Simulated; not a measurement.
# MnI2 (model structure): what the settings do to the optical spectrum, part 2 of 2

Settings are changed, step by step, from a base run on MnI2 (model structure). The structure is a model built here, which may or may not match a known phase.

DFT, PBE+U, plane-wave PAW, default files, scalar-relativistic, independent-particle optical response without local fields.

So far. Step 5 (Uniaxial strain, x -2.0 %): The static polarisability goes from 2.39 to 2.42 Å, the least direct gap goes from 3.22 to 3.21 eV, the onset goes from 3.53 to 3.49 eV and the strongest peak stays at 6.57 eV, at 2.1 times the base run's time.

**7. Spin-orbit coupling**

Does spin-orbit coupling matter here? It needs spinor wave functions, so it costs several times more.

This step: DFT, PBE+U, plane-wave PAW, default files, with spin-orbit coupling, independent-particle optical response without local fields.

Contents of input.yaml:

```yaml
crystal:
  lattice:
    - [4.2202805976, 5.8e-09, 0.0]
    - [2.1101402938, 3.6548702115, 0.0]
    - [0.0, 0.0, 18.35]
  atoms:
    - { symbol: I, position: [0.6666666667, 0.6666666667, 0.4087722305] }
    - { symbol: I, position: [0.3333333333, 0.3333333333, 0.5912277695] }
    - { symbol: Mn, position: [0.0, 0.0, 0.5], spin: 4.0, spin_axis: [0.0, 0.0, 1.0] }
magnetization:
  noncollinear: true
  spin_orbit: true
kpoints:
  mp_grid: { grid: [7, 7, 1] }
scf:
  occupations: { method: gaussian, width: 0.02 }
hamiltonian:
  xc: pbe
  pseudopotentials: { kind: paw_fr }
  hubbard: [{ species: Mn, l: d, u_eff: 3.9 }]
output:
  optics:
    e_range: [0, 15]
    de: 0.05
    sigma: 0.1
    nscf_kmesh: { grid: [15, 15, 1] }
    bands: { spectra_wanted_up_to: 15 }
```

Command:

```sh
$ dft run input.yaml --threads 4 --pin off --max-ram 8192MiB --backend cpu --events-out ev --progress --plain --runs-dir out
```

Numbers of over 12 decimals in the logs are rounded to 6 here.

The program printed:

```text
Warning: scf.convergence.dr2_threshold = 1e-7 eV is looser than 1e-11 eV, the default for `output.optics` on PAW and all-electron files: empty levels that such a close leaves unsettled move lines of the spectra; set scf.convergence.dr2_threshold to the tightest value that every SCF of the run reaches
[...]
Crystal: 3 atoms, lattice volume = 283.041 Å³
Basis set: ecut = 420 eV, 5491 PW (Γ)
Bands: 60, of which v1, the nominal top of the filled ones, is band 49 counted from 1 (48 counted from 0)
[...]
k-points: 8 of 49 (time reversal used)
[...]
SCF 1 converged in 14 iterations: F = -18931.598371 eV  dr2 = 2.79e-8
[...]
SCF converged after 14 iterations
[...]
Magnetization: |M| = 4.9972 μB,  M = (-0.0000, +0.0000, +4.9972) μB
[...]
Free energy (F): -18931.598371 eV
[...]
Fermi energy:    -0.065166 eV
[...]
(head of the table of spectra)
# eps_inf(xx yy zz) = 2.659357 2.659357 2.405926
# eps_inf_bands = all
# eps_inf_summed_bands(xx yy zz) = 2.626778 2.626778 2.373296
# eps_inf_completed(xx yy zz) = 2.659357 2.659357 2.405926
# k_sum = mesh_cells
# eps2_relative_error = 0.0005
# eps_inf_relative_error = 0.0039
# f_sum_n_eff(xx yy zz) = 23.475365 23.475365 23.447718 of n_electrons = 49.000000
# f_sum_n_eff_momentum_only(xx yy zz) = 15.079905 15.079905 15.039558
# n_bands = 161
# n_bands_set_by = photon_energy
# valid_up_to_ev = 19.661023
# evaluated_top_ev = 104.200000
# all_electron_strengths = true
# band_completion = completed
# lanczos_steps = 8
# wanted_up_to_ev = 15.000000
# change_inside_cells = 0.0004 (estimated)
```

The job ended after 7 min (4 threads of Intel Xeon Platinum 8259CL at 2.50GHz (Skylake/Cascade Lake), shared host; peak memory 3.5 GiB).

Numbers from this step:

```
magnetization                                         : 4.997 μB
absolute magnetization                                : 5.002 μB
onset (0.5 % absorbance, or the direct gap if higher) : 3.247 eV
strongest absorbance peak                             : 6.576 eV
peak absorbance                                       : 16.56 %
least direct gap on the mesh                          : 2.888 eV
bands summed                                          : 161
spectra valid up to                                   : 19.66 eV
program's estimate of the k-sum error in Im epsilon   : 0.05 %
electrons in the f-sum                                : 23.48
```

The absorbance of the free sheet has structure finer than the step of the table below, so its rows give means over 0.5 eV, whole bins alone (the curve runs from 0 to 15 eV). Peaks (eV: height): base run 4.85: 13.8, 5.25: 16.0, 6.55: 17.9, 7.45: 13.0, 8.65: 13.5; spin-orbit coupling 5.20: 15.7, 6.60: 16.5.

The runs together. The absorbance of the free sheet by photon energy; means over each step:

| photon energy (eV) | base run (%) | spin-orbit coupling (%) |
| --- | --- | --- |
| 2.5 | 0 | 0 |
| 3.0 | 0.00352 | 0.0646 |
| 3.5 | 1.05 | 2.63 |
| 4.0 | 4.46 | 5.42 |
| 4.5 | 11.6 | 10.1 |
| 5.0 | 13.2 | 13.0 |
| 5.5 | 12.2 | 12.7 |
| 6.0 | 12.6 | 11.9 |
| 6.5 | 16.2 | 15.0 |
| 7.0 | 11.2 | 12.0 |
| 7.5 | 12.4 | 11.9 |
| 8.0 | 11.0 | 11.8 |
| 8.5 | 13.1 | 11.8 |
| 9.0 | 10.6 | 10.9 |
| 9.5 | 8.95 | 8.41 |
| 10.0 | 7.37 | 7.87 |
| 10.5 | 7.63 | 7.48 |
| 11.0 | 6.58 | 6.91 |
| 11.5 | 5.58 | 5.51 |
| 12.0 | 4.42 | 4.68 |
| 12.5 | 4.00 | 4.09 |
| 13.0 | 3.67 | 3.69 |
| 13.5 | 3.59 | 3.50 |
| 14.0 | 3.43 | 3.38 |
| 14.5 | 2.92 | 3.08 |

The static polarisability goes from 2.39 to 2.42 Å, the least direct gap goes from 3.22 to 2.89 eV, the onset goes from 3.53 to 3.25 eV and the strongest peak hardly moves (6.573 to 6.576 eV), at 5.1 times the base run's time.

**8. Line width, 0.2 eV**

The broadening is typed; it stands in for lifetimes and for the finite mesh, and it sets peak heights.

This step: DFT, PBE+U, plane-wave PAW, default files, scalar-relativistic, independent-particle optical response without local fields.

Contents of input.yaml:

```yaml
crystal:
  lattice:
    - [4.2202805976, 5.8e-09, 0.0]
    - [2.1101402938, 3.6548702115, 0.0]
    - [0.0, 0.0, 18.35]
  atoms:
    - { symbol: I, position: [0.6666666667, 0.6666666667, 0.4087722305] }
    - { symbol: I, position: [0.3333333333, 0.3333333333, 0.5912277695] }
    - { symbol: Mn, position: [0.0, 0.0, 0.5], spin: 4.0 }
magnetization:
  spin_polarized: true
kpoints:
  mp_grid: { grid: [7, 7, 1] }
scf:
  occupations: { method: gaussian, width: 0.02 }
hamiltonian:
  xc: pbe
  pseudopotentials: { kind: paw }
  hubbard: [{ species: Mn, l: d, u_eff: 3.9 }]
output:
  optics:
    e_range: [0, 15]
    de: 0.05
    sigma: 0.2
    nscf_kmesh: { grid: [15, 15, 1] }
    bands: { spectra_wanted_up_to: 15 }
```

The program printed:

```text
[...]
Crystal: 3 atoms, lattice volume = 283.041 Å³
Basis set: ecut = 420 eV, 5491 PW (Γ)
Bands: 32, of which v1, the nominal top of the filled ones, is band 25 counted from 1 (24 counted from 0)
[...]
k-points: 8 of 49
[...]
SCF 1 converged in 15 iterations: F = -18925.368799 eV  dr2 = 1.79e-13
[...]
SCF converged after 15 iterations
Magnetization: 5.0000 μB (27.0000 up, 22.0000 down)
[...]
Free energy (F): -18925.368799 eV
[...]
Fermi energy:    -0.237034 eV
[...]
(head of the table of spectra)
# eps_inf(xx yy zz) = 2.639143 2.639143 2.399218
# eps_inf_bands = all
# eps_inf_summed_bands(xx yy zz) = 2.608309 2.608309 2.368249
# eps_inf_completed(xx yy zz) = 2.639143 2.639143 2.399218
# k_sum = mesh_cells
# eps2_relative_error = 0.0065
# eps_inf_relative_error = 0.0040
# f_sum_n_eff(xx yy zz) = 24.077754 24.077754 24.050850 of n_electrons = 49.000000
# f_sum_n_eff_momentum_only(xx yy zz) = 15.237571 15.237571 15.195362
# n_bands = 84
# n_bands_set_by = photon_energy
# valid_up_to_ev = 19.777309
# evaluated_top_ev = 105.600000
# all_electron_strengths = true
# band_completion = completed
# lanczos_steps = 7
# wanted_up_to_ev = 15.000000
# change_inside_cells = 0.0005 (estimated)
```

It took 75 s on 4 threads; peak memory 1.9 GiB; 4.5 min of CPU time.

This step gave:

```
magnetization                                         : 5 μB
absolute magnetization                                : 5.004 μB
site moments                                          : 0.04035, 0.04035, 4.661 μB
static polarisability along x                         : 2.394 Å
onset (0.5 % absorbance, or the direct gap if higher) : 3.446 eV
strongest absorbance peak                             : 6.527 eV
peak absorbance                                       : 16.58 %
least direct gap on the mesh                          : 3.221 eV
bands summed                                          : 84
spectra valid up to                                   : 19.78 eV
program's estimate of the k-sum error in Im epsilon   : 0.65 %
electrons in the f-sum                                : 24.08
```

The absorbance of the free sheet has structure finer than the step of the table below, so its rows give means over 0.5 eV, whole bins alone (the curve runs from 0 to 15 eV). Peaks (eV: height): base run 4.85: 13.8, 5.25: 16.0, 6.55: 17.9, 7.45: 13.0, 8.65: 13.5; line width, 0.2 eV 5.25: 14.3, 6.55: 16.5, 8.55: 13.2.

The runs together. Absorbance of the free sheet against photon energy; means over each step:

| photon energy (eV) | base run (%) | line width, 0.2 eV (%) |
| --- | --- | --- |
| 2.5 | 0 | 0 |
| 3.0 | 0.00352 | 0.0112 |
| 3.5 | 1.05 | 1.19 |
| 4.0 | 4.46 | 4.80 |
| 4.5 | 11.6 | 11.2 |
| 5.0 | 13.2 | 13.2 |
| 5.5 | 12.2 | 12.2 |
| 6.0 | 12.6 | 12.6 |
| 6.5 | 16.2 | 15.7 |
| 7.0 | 11.2 | 11.7 |
| 7.5 | 12.4 | 12.3 |
| 8.0 | 11.0 | 11.2 |
| 8.5 | 13.1 | 12.8 |
| 9.0 | 10.6 | 10.7 |
| 9.5 | 8.95 | 8.94 |
| 10.0 | 7.37 | 7.46 |
| 10.5 | 7.63 | 7.55 |
| 11.0 | 6.58 | 6.62 |
| 11.5 | 5.58 | 5.59 |
| 12.0 | 4.42 | 4.45 |
| 12.5 | 4.00 | 3.99 |
| 13.0 | 3.67 | 3.69 |
| 13.5 | 3.59 | 3.57 |
| 14.0 | 3.43 | 3.40 |
| 14.5 | 2.92 | 2.98 |

The static polarisability stays at 2.39 Å, the least direct gap stays at 3.22 eV, the onset goes from 3.53 to 3.45 eV and the strongest peak goes from 6.57 to 6.53 eV, at about the same cost.

**9. Runs side by side**

Missteps, static runs and runs along another axis are left out of this table.

Times are for 4 threads of Intel Xeon Platinum 8259CL at 2.50GHz (Skylake/Cascade Lake), shared host. Results by setting:

| no. | run | least direct gap on the mesh (eV) | onset (0.5 % absorbance, or the direct gap if higher) (eV) | static polarisability along x (Å) | strongest absorbance peak (eV) | time | memory (GiB) |
| --- | --- | --- | --- | --- | --- | --- | --- |
| 1 | spectrum | 3.221 | 3.526 | 2.393 | 6.573 | 83 s | 1.9 |
| 2 | uniaxial strain, x -2.0 % | 3.211 | 3.492 | 2.423 | 6.565 | 2.9 min | 3.0 |
| 3 | spin-orbit coupling | 2.888 | 3.247 | 2.423 | 6.576 | 7 min | 3.5 |
| 4 | line width, 0.2 eV | 3.221 | 3.446 | 2.394 | 6.527 | 75 s | 1.9 |

**10. What came out**

- static polarisability along x: 2.39 Å
- onset (0.5 % absorbance, or the direct gap if higher): 3.53 eV
- strongest absorbance peak: 6.57 eV
- peak absorbance: 17.9 %

In words: The static polarisability, missteps apart, moves most in “spin-orbit coupling” (+1 %) and “uniaxial strain, x -2.0 %” (+1 %). It changes by under 1 % in “line width, 0.2 eV”. In the base run the highest peak of the absorbance is 17.9 % of normally incident light, at 6.57 eV (E ∥ x, up to 15 eV). Across the runs of step 9 the least direct gap on the mesh runs from 2.89 eV (spin-orbit coupling) to 3.22 eV (spectrum), while the wall time spans a factor of 5.6. Excitons and phonon-assisted transitions are missing, and so are local fields. In the base run ε includes the program's bounded estimate of what the bands above those summed add. Spin-orbit coupling is left out of the base run although heavy atoms are present. The magnetic state comes from one start and need not be the lowest. In the base run the cell is 18.4 Å high, and the in-plane polarisability is (ε − 1) times that height over 4π; a run in another cell uses its own height. Besides steps told in other documents, this task had 1 step that ran out of time; those not told in a step above aren't shown.

[Logs are printed without paths, hosts, clocks, repeated set-up lines and the standing remarks that a program may print on its own settings, such as how far it seeks lower states.]

[Hosts, paths, dates, database ids (printed as entryN), source tags and the programs' standing remarks are cut or masked in the printed files.]
